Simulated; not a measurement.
## Where La_Na (site 2) puts its levels in the gap of NaLaF4 (P1)

Wanted: the transition levels of a antisite in NaLaF4 (P1), from a cell of 72 host atoms with 1 Na taken out and 1 La put in.

Calculated with an electronic-structure code; place-levels on PBEsol runs: charge-transition levels and formation energies with image-charge correction and potential alignment at the atomic sites.

In doubt: warnings of the run leave room for a lower electronic state (in some of the runs), so energies may not be the lowest and differences between runs may mislead.

## (1) The structure

The cell holds 72 atoms: 11 Na, 13 La and 48 F. Cell: a = 10.630 Å, b = 9.770 Å, c = 9.759 Å, α = 101.8°, β = 90.2°, γ = 90.0°. It derives from NaLaF4 (space group P1). Nearest the centre at fractional (0.668, 0.614, 0.384): La12 at 0.00 Å, F52 at 2.38 Å, F67 at 2.39 Å, F58 at 2.41 Å, F47 at 2.59 Å, F39 at 2.61 Å, F28 at 2.63 Å, F36 at 2.69 Å.

The host's dielectric constants go in as inputs: principal values (2.46, 2.47, 2.57) for the electrons alone, principal values (8.80, 9.09, 15.68) with the ions, computed on the host (DFPT, PBEsol).

The cell's shortest repeat is 9.8 Å.

## (2) What was run first

A transition level is the Fermi level at which two charge states cost the same, so each charge needs its own total energy, at its own relaxed structure.

Each atom starts 0.05 Å or so off its site in a random direction. Forces are taken at one point at (¼, ¼, ¼). The cell holds 1 electron fewer than the neutral one, with a uniform background that keeps it neutral on the whole. The electron count is odd, so at least one spin is unpaired; this run locks the moment at 1 μB.

The sampling was tested on the host first: at the k-points planned (1x1x1 shifted 0.25 0.25 0.25) its energy lies 0.000 eV an atom from the dense-mesh value, under the bound of 0.02 eV set for this test; that bounds the host's error, not the defect's.

One state's input; the others differ in charge, spin, start and seed, and in occupations where the table says so.

The input, qp1_M1.relax/input.yaml:

```yaml
crystal:
  lattice:
    - [-0.02526621, 8.61811788, 6.22362966]
    - [6.16833309, -4.42122477, 6.15307717]
    - [6.14437863, 4.4282739, -6.15502554]
  atoms:
    - { symbol: Na, position: [0.32437409, 0.41515784, 0.5756916] }
    - { symbol: Na, position: [0.32437409, 0.91515784, 0.0756916] }
    - { symbol: Na, position: [0.82437409, 0.41515784, 0.0756916] }
    - { symbol: Na, position: [0.82437409, 0.91515784, 0.5756916] }
[... 1 atom line left out ...]
    - { symbol: Na, position: [0.34344639, 0.67068403, 0.3358364] }
[... 5 atom lines left out ...]
    - { symbol: La, position: [0.66837973, 0.61372586, 0.38420126] }
[... 2 atom lines left out ...]
    - { symbol: La, position: [0.99795306, 0.49663214, 0.50504259] }
[... 3 atom lines left out ...]
    - { symbol: La, position: [0.50200562, 0.24717922, 0.25168542] }
[... 3 atom lines left out ...]
    - { symbol: La, position: [0.66483388, 0.36756009, 0.63344806] }
    - { symbol: La, position: [0.66483388, 0.86756009, 0.13344806] }
[... 3 atom lines left out ...]
    - { symbol: F, position: [0.6850295, 0.62067647, 0.65414347] }
[... 3 atom lines left out ...]
    - { symbol: F, position: [0.68221622, 0.89138511, 0.38586953] }
[... 3 atom lines left out ...]
    - { symbol: F, position: [0.51866479, 0.69578882, 0.19288619] }
[... 2 atom lines left out ...]
    - { symbol: F, position: [0.52118465, 0.42890785, 0.45898118] }
[... 4 atom lines left out ...]
    - { symbol: F, position: [0.79751168, 0.67192842, 0.1620789] }
[... 2 atom lines left out ...]
    - { symbol: F, position: [0.79415693, 0.40264812, 0.43662195] }
[... 4 atom lines left out ...]
    - { symbol: F, position: [0.87697411, 0.69038638, 0.44534775] }
    - { symbol: F, position: [0.37736083, 0.44868851, 0.20915407] }
[... 4 atom lines left out ...]
    - { symbol: F, position: [0.49438018, 0.74550823, 0.50164867] }
[... 4 atom lines left out ...]
    - { symbol: F, position: [0.98159977, 0.48922867, 0.24781073] }
[... 3 atom lines left out ...]
    - { symbol: F, position: [0.63300658, 0.42948456, 0.18539601] }
    - { symbol: F, position: [0.63300658, 0.92948456, 0.68539601] }
[... 3 atom lines left out ...]
    - { symbol: F, position: [0.63691999, 0.67442769, 0.93415522] }
  host:
    repeats: [1, 1, 1]
    atoms:
      - { symbol: Na, position: [0.32437409, 0.41515784, 0.5756916] }
      - { symbol: Na, position: [0.32437409, 0.91515784, 0.0756916] }
      # ... 70 more atoms of the perfect host
total_charge: 1
basis:
  ecutwfc: 420
  xc_grid: 2
hamiltonian:
  xc: pbesol
kpoints:
  mp_grid: { grid: [1, 1, 1], shift: [0.25, 0.25, 0.25] }
magnetization:
  spin_polarized: true
  initial_magnetization: 1
  spin_locking: { lock_magnetization: hard }
scf:
  occupations: { method: fixed }
  max_iter: 100
output:
  forces: true
  charged_corrections:
    epsilon: [[2.47, 0.0, 0.0], [0.0, 2.5, -0.05], [0.0, -0.05, 2.53]]
    static_epsilon: [[9.07, 0.02, -0.16], [0.02, 10.99, -3.19], [-0.16, -3.19, 13.51]]
    defect_position: [0.66838, 0.613726, 0.384201]
relax:
  f_tol: 0.02
  max_steps: 80
  random_displacement: { amplitude: 0.05, seed: 8070 }
checkpoint:
  write: "../qp1_M1.relax.run"
  compress: false
  write_wavefunctions: true
  write_every: 100000
```

The run is started by

```console
dft run input.yaml --threads 4 --pin off --max-ram 7536MiB --backend cpu --events-out ev --progress --plain --runs-dir out
```

Defect states can disperse in a cell of this size, so the energy is taken again at a 2×2×2 shifted mesh, on the relaxed structure.

The run of this state that the levels use, under PBEsol:

The input, qp1_M1.point/input.yaml:

```yaml
crystal:
  checkpoint: "../qp1_M1.relax.run"
  host: checkpoint
total_charge: 1
basis:
  ecutwfc: 420
  xc_grid: 2
hamiltonian:
  xc: pbesol
kpoints:
  mp_grid: { grid: [2, 2, 2], shift: [0.5, 0.5, 0.5] }
magnetization:
  spin_polarized: true
  initial_magnetization: 1
  spin_locking: { lock_magnetization: hard }
scf:
  occupations: { method: fermi_dirac, width: 0.01 }
  max_iter: 100
output:
  forces: true
  eigenvalues: true
  charged_corrections:
    epsilon: [[2.47, 0.0, 0.0], [0.0, 2.5, -0.05], [0.0, -0.05, 2.53]]
    static_epsilon: [[9.07, 0.02, -0.16], [0.02, 10.99, -3.19], [-0.16, -3.19, 13.51]]
    defect_position: [0.66838, 0.613726, 0.384201]
  eigenstates: { localisation: true }
  populations: true
  efg: {}
checkpoint:
  read: "../qp1_M1.relax.run"
  write: "../qp1_M1.point.run"
  compress: false
  write_wavefunctions: false
  write_every: 100000
```

Relaxations under PBEsol at one point at (¼, ¼, ¼); times on 4 threads of Intel Xeon 6975P-C (Granite Rapids), shared host:

```csv
charge,moment (μB),occupations,outcome,steps,largest displacement against the far atoms (Å),time
0,0,fixed,not converged,-,-,73 s
0,0,fermi-dirac,converged,5,0.19,6.1 min
+1,1,fixed,converged,5,0.20,7.2 min
+2,0,fixed,converged,5,0.21,57 s
0,2,fixed,converged,5,0.19,7.1 min
```

Single points under PBEsol at a 2×2×2 shifted mesh; times on 4 threads of Intel Xeon 6975P-C (Granite Rapids), shared host:

```csv
charge,moment (μB),occupations,outcome,time
0,0,fermi-dirac,converged,87 s
+1,1,fermi-dirac,converged,4.9 min
+2,0,fermi-dirac,converged,49 s
0,2,fermi-dirac,converged,7 min
```

Distances (Å) from La12 to the nearest atoms after relaxation with PBEsol:

```csv
charge,moment (μB),1.,2.,3.,4.,5.,6.
0,0,F 2.38,F 2.40,F 2.41,F 2.52,F 2.52,F 2.52
0,2,F 2.38,F 2.40,F 2.41,F 2.52,F 2.52,F 2.52
+1,1,F 2.38,F 2.40,F 2.40,F 2.50,F 2.50,F 2.51
+2,0,F 2.36,F 2.38,F 2.39,F 2.49,F 2.49,F 2.49
```

## (3) Levels against the band edges, PBEsol

A charged cell interacts with its images and the background, and its potential has another zero than the host's. place-levels removes the first by a point-charge model, screened by the static dielectric constant since the ions have relaxed around the charge, and the second by comparing potentials at atoms far from the defect.

The host is a run of the defect-free crystal in the same cutoffs, grids and k-points, so that basis and sampling errors cancel in part in the differences. Its band edges come from a run of the primitive cell that searches the zone for them. Chemical potentials are energies per atom of Na (bcc) and La (dhcp), run with the same functional and cutoff.

The input, levels.point.yaml:

```yaml
host:
  run: host.point.run
  levels_from: { run: edges.point.run }
states: [q0.point.run, qp1_M1.point.run, qp2.point.run, q0_M2.point.run]
geometry_from:
  q0.point.run: q0.relax_smeared.run
  qp1_M1.point.run: qp1_M1.relax.run
  qp2.point.run: qp2.relax.run
  q0_M2.point.run: q0_M2.relax.run
  host.point.run: host.relax.run
chemical_potentials:
  Na:
    energy: -1475.868162
    dataset: "<sha256 of the dataset>"
  La:
    energy: -6161.276904
    dataset: "<sha256 of the dataset>"
epsilon:
  - [2.47, 0.0, 0.0]
  - [0.0, 2.5, -0.05]
  - [0.0, -0.05, 2.53]
static_epsilon:
  - [9.07, 0.02, -0.16]
  - [0.02, 10.99, -3.19]
  - [-0.16, -3.19, 13.51]
vertical:
  - { from: qp1_M1.point.run, to: qp1_M1.point_neutral.run }
  - { from: qp2.point.run, to: qp2.point_neutral.run }
```

The run is started by

```console
dft place-levels levels.point.yaml -- --threads 4 --pin off --max-ram 7536MiB
```

Numbers of over 12 decimals in the logs are rounded to 6 here.

Log:

```text
[... repeated set-up lines and file paths are left out, and long positions are rounded to six places ...]
(+2/+1) 6.287 eV above the valence edge, 0.261 eV under the conduction edge
(+1/0) 6.547 eV above the valence edge (+6.807 eV without the band-filling correction), 0.000 eV under the conduction edge
formation energy of charge +2: -11.324 eV with the Fermi level at the valence edge
formation energy of charge +1: -5.037 eV with the Fermi level at the valence edge
formation energy of charge 0: +1.510 eV with the Fermi level at the valence edge
vertical +1 to 0: no energy, since no alignment is typed
  the change from vertical[0].from (qp1_M1.point.run) to vertical[0].to (qp1_M1.point_neutral.run): by its potential at epsilon [[2.47, 0, 0], [0, 2.5, -0.05], [0, -0.05, 2.53]] it stands at 0.633 0.624 0.389, with an rms radius of about 6.3 Å (3.9 3.5 3.5 Å [...]
vertical +2 to 0: no energy, since no alignment is typed
  the change from vertical[1].from (qp2.point.run) to vertical[1].to (qp2.point_neutral.run): by its potential at epsilon [[2.47, 0, 0], [0, 2.5, -0.05], [0, -0.05, 2.53]] it stands at 0.623 0.623 0.385, with an rms radius of about 5.9 Å (3.5 3.4 3.4 Å across [...]
  edges by pbesol of host.levels_from (edges.point.run), its mesh sampled to repeats of 30.78 Å (the valence edge +0.001 eV and the conduction edge -0.013 eV from those of the host's own run), gap 6.547 eV; the host is sampled to repeats of 24.63 Å
  the defect's cells are sampled to repeats of 24.63 Å, like sampling
  charge +2: -134903.0573 eV with its correction of +1.384 eV, at epsilon [[9.07, 0.02, -0.16], [0.02, 10.99, -3.19], [-0.16, -3.19, 13.51]], aligned at sites: +0.3202 eV, mean over 35 atomic sites at or beyond 4.88 Å from the defect at [0.6684, 0.6137, [...]
  charge +1: -134892.9519 eV with its correction of +0.603 eV, at epsilon [[9.07, 0.02, -0.16], [0.02, 10.99, -3.19], [-0.16, -3.19, 13.51]], aligned at sites: +0.4174 eV, mean over 35 atomic sites at or beyond 4.88 Å from the defect at [0.6684, 0.6137, [...]
  states[1] (qp1_M1.point.run): levels filled in part (TS 0.020 eV): its energy is of no whole electron's
  charge 0: +0.000 eV for its dipole among its images, +0.017 omitted
  states[3] (q0_M2.point.run): levels filled in part (TS 0.021 eV): its energy is of no whole electron's
  charge 0: states[0] (q0.point.run) stands 0.056 eV higher, with a moment of 0.00 μB against 2.00
  states[0] (q0.point.run): levels filled in part (TS 0.036 eV): its energy is of no whole electron's
  of states[2] (qp2.point.run): it parts from the run at its places by a charge that spreads by about 3.4 Å along one vector (1.7 Å or more is wide), by its potential at epsilon [[2.47, 0, 0], [0, 2.5, -0.05], [0, -0.05, 2.53]], taken for that of held ions [...]
  of states[1] (qp1_M1.point.run): it parts from the run at its places by a charge that spreads by about 3.5 Å along one vector (1.7 Å or more is wide), by its potential at epsilon [[2.47, 0, 0], [0, 2.5, -0.05], [0, -0.05, 2.53]], taken for that of held ions [...]
  of states[3] (q0_M2.point.run): a band-filling correction moves a carrier to the host's band edge, which changes its energy by -0.260 eV; its displacements don't fall off away from the defect: farther atoms stand 0.039 Å off the host's places. [...]
  of states[0] (q0.point.run): its displacements don't fall off away from the defect: farther atoms stand 0.039 Å off the host's places. [...]
  vertical[0].from (qp1_M1.point.run): levels filled in part (TS 0.020 eV): its energy is of no whole electron's
  of vertical[0].from (qp1_M1.point.run): its displacements don't fall off away from the defect: farther atoms stand 0.033 Å off the host's places. [...]
  vertical[0].to (qp1_M1.point_neutral.run): levels filled in part (TS 0.042 eV): its energy is of no whole electron's
  of vertical[0].to (qp1_M1.point_neutral.run): its displacements don't fall off away from the defect: farther atoms stand 0.033 Å off the host's places. [...]
  of vertical[1].from (qp2.point.run): its displacements don't fall off away from the defect: farther atoms stand 0.037 Å off the host's places. [...]
  vertical[1].to (qp2.point_neutral.run): levels filled in part (TS 0.039 eV): its energy is of no whole electron's
  of vertical[1].to (qp2.point_neutral.run): its displacements don't fall off away from the defect: farther atoms stand 0.037 Å off the host's places. [...]
```

Run time: 0.4 s. Hardware: 4 threads of Intel Xeon 6975P-C (Granite Rapids), shared host.

Levels between the charges placed, in eV above the valence top:

```csv
,gap (eV),(+2/+1),(+1/0)
PBEsol,6.55,6.29,6.55
```

Corrections by state:

```csv
charge,moment (μB),image terms and alignment (eV),band filling (eV),ε used,"over the lowest of its charge, as the program ranks them, band filling apart (eV)"
+2,0.0,1.384,-,"principal values (8.80, 9.09, 15.68)",0.000
+1,1.0,0.603,-,"principal values (8.80, 9.09, 15.68)",0.000
0,2.0,0.000,-0.260,-,0.000
0,0.0,0.000,-,-,0.056
```

The charged structures listed were also run neutral, and place-levels reads from each pair, by the potential or the spins, how wide the charge is by which they differ; that can be the carrier of either run.

```csv
charge,rms radius (Å),spread where it is widest against the cell (Å),wide from (Å),reading
+2,5.9,3.41,1.66,wide
+1,6.3,3.53,1.66,wide
```

The neutral runs of these pairs need not share the spin of the lowest neutral state, and very wide values only mean spread over the cell.

From the program's caveats on the states, each cut to its opening words:

- charge +2: it parts from the run at its places by a charge that spreads by about 3.4 Å along one vector (1.7 Å or more is wide), by its potential at epsilon [[2.47, 0, [...]
- charge +2: its displacements don't fall off away from the defect: farther atoms stand 0.037 Å off the host's places
- charge +1 (1 μB): it parts from the run at its places by a charge that spreads by about 3.5 Å along one vector (1.7 Å or more is wide), by its potential at epsilon [[2.47, 0, [...]
- charge +1 (1 μB): its displacements don't fall off away from the defect: farther atoms stand 0.033 Å off the host's places
- charge 0 (2 μB): a band-filling correction moves a carrier to the host's band edge, which changes its energy by -0.260 eV
- charge 0 (2 μB), 0: its displacements don't fall off away from the defect: farther atoms stand 0.039 Å off the host's places

Chemical potentials of the elements' reference phases, run alike. Formation energies (elemental references), with the Fermi level at the valence top and at the conduction bottom (gap 6.55 eV):

```csv
charge,at valence top (eV),at conduction bottom (eV),correction included (eV)
+2,-11.32,1.77,1.38
+1,-5.04,1.51,0.60
0,1.51,1.51,-0.26
```

(Fermi level (eV), lowest formation energy (eV)): (0.00, -11.32), (0.59, -10.13), (1.19, -8.95), (1.78, -7.76), (2.38, -6.57), (2.97, -5.38), (3.57, -4.18), (4.17, -2.99), (4.76, -1.80), (5.36, -0.61), (5.95, 0.58), (6.55, 1.51)

## (4) A changed set-up

A choice is tested by changing it alone.

levels.try1.yaml, as its differences from levels.point.yaml of step 3:

```diff
@@ -17,10 +17,4 @@
     dataset: "<sha256 of the dataset>"
-epsilon:
-  - [2.47, 0.0, 0.0]
-  - [0.0, 2.5, -0.05]
-  - [0.0, -0.05, 2.53]
-static_epsilon:
-  - [9.07, 0.02, -0.16]
-  - [0.02, 10.99, -3.19]
-  - [-0.16, -3.19, 13.51]
+epsilon: 500.0
+static_epsilon: 500.0
 vertical:
```

The run is started by

```console
dft place-levels levels.try1.yaml -- --threads 4 --pin off --max-ram 7536MiB
```

Log:

```text
(+2/+1) 6.547 eV above the valence edge (+6.649 eV without the band-filling correction), 0.000 eV under the conduction edge
[...]
formation energy of charge +2: -11.815 eV with the Fermi level at the valence edge
formation energy of charge +1: -5.268 eV with the Fermi level at the valence edge
formation energy of charge 0: +1.280 eV with the Fermi level at the valence edge
vertical +1 to 0: no energy, since no alignment is typed
vertical +2 to 0: no energy, since no alignment is typed
[...]
[... the lines on each state left out ...]
```

Elapsed: 0.4 s, on 4 threads.

The change: a very large dielectric constant, which removes the point-charge term and changes the alignment.

Levels in eV above the valence top; the changed ones are not the defect's:

```csv
,gap (eV),(+2/+1),(+1/0)
changed,6.55,6.55,6.55
as set up,6.55,6.29,6.55
```

The largest shift is 0.26 eV, band-filling terms included.

## (5) Summary of results

| Property | Result |
| --- | --- |
| gap of the host | 6.55 eV (PBEsol) |
| level (plus 2/plus 1) | 6.29 eV above the valence top |
| level (plus 1/0) | 6.55 eV above the valence top, at the conduction bottom (6.81 eV above the valence top without the band-filling term) |
| lowest of the charges placed, just above the valence top (0.02 eV) | +2 |
| lowest of the charges placed, just below the conduction bottom (0.02 eV) | +1 |
| lowest formation energy at mid-gap of the charges run, elemental references | -4.78 eV |

What this shows: Of the charges placed (0, +1 and +2), the lowest changes at 6.29 eV (+2/+1) above the valence top, in a gap of 6.55 eV. (+2/+1) lies nearer to a band edge than the share of the finite-size correction in it (0.78 eV), and that correction holds for a localised charge alone. Charges above +2 and below 0 were not placed, so these runs say nothing of levels that involve them. States placed: +2 at 0 μB; +1 at 1 μB; 0 at 2 μB and 0 μB. Other spin states or structures, where not listed, weren't placed. The program finds carriers beyond a band edge of the host and adds a band-filling term at charge 0 (-0.26 eV); steps to such a charge show no bound level, and a defect level inside a band would be read the same way. Keep in mind: PBEsol makes the gap too small and tends to spread out bound carriers; where a gas molecule sets a chemical potential or the host's formation energy, its binding is uncorrected; spin–orbit coupling, which can matter with heavy atoms, is left out.

[Logs are printed without paths, hosts, clocks, repeated set-up lines and the standing remarks that a program may print on its own settings, such as how far it seeks lower states.]

[Hosts, paths, dates, database ids (printed as entryN), source tags and the programs' standing remarks are cut or masked in the printed files.]

[Where a table of states has a column of steps, it counts the stored structures, which are thinned; the runs took as many ionic steps or more.]

[A defect's name tells the site on which it was built; relaxed atoms can leave that site.]

[For some hosts the program warned that the k-mesh of the response run may be too coarse for force constants and the static dielectric constant; such warnings are not shown here.]
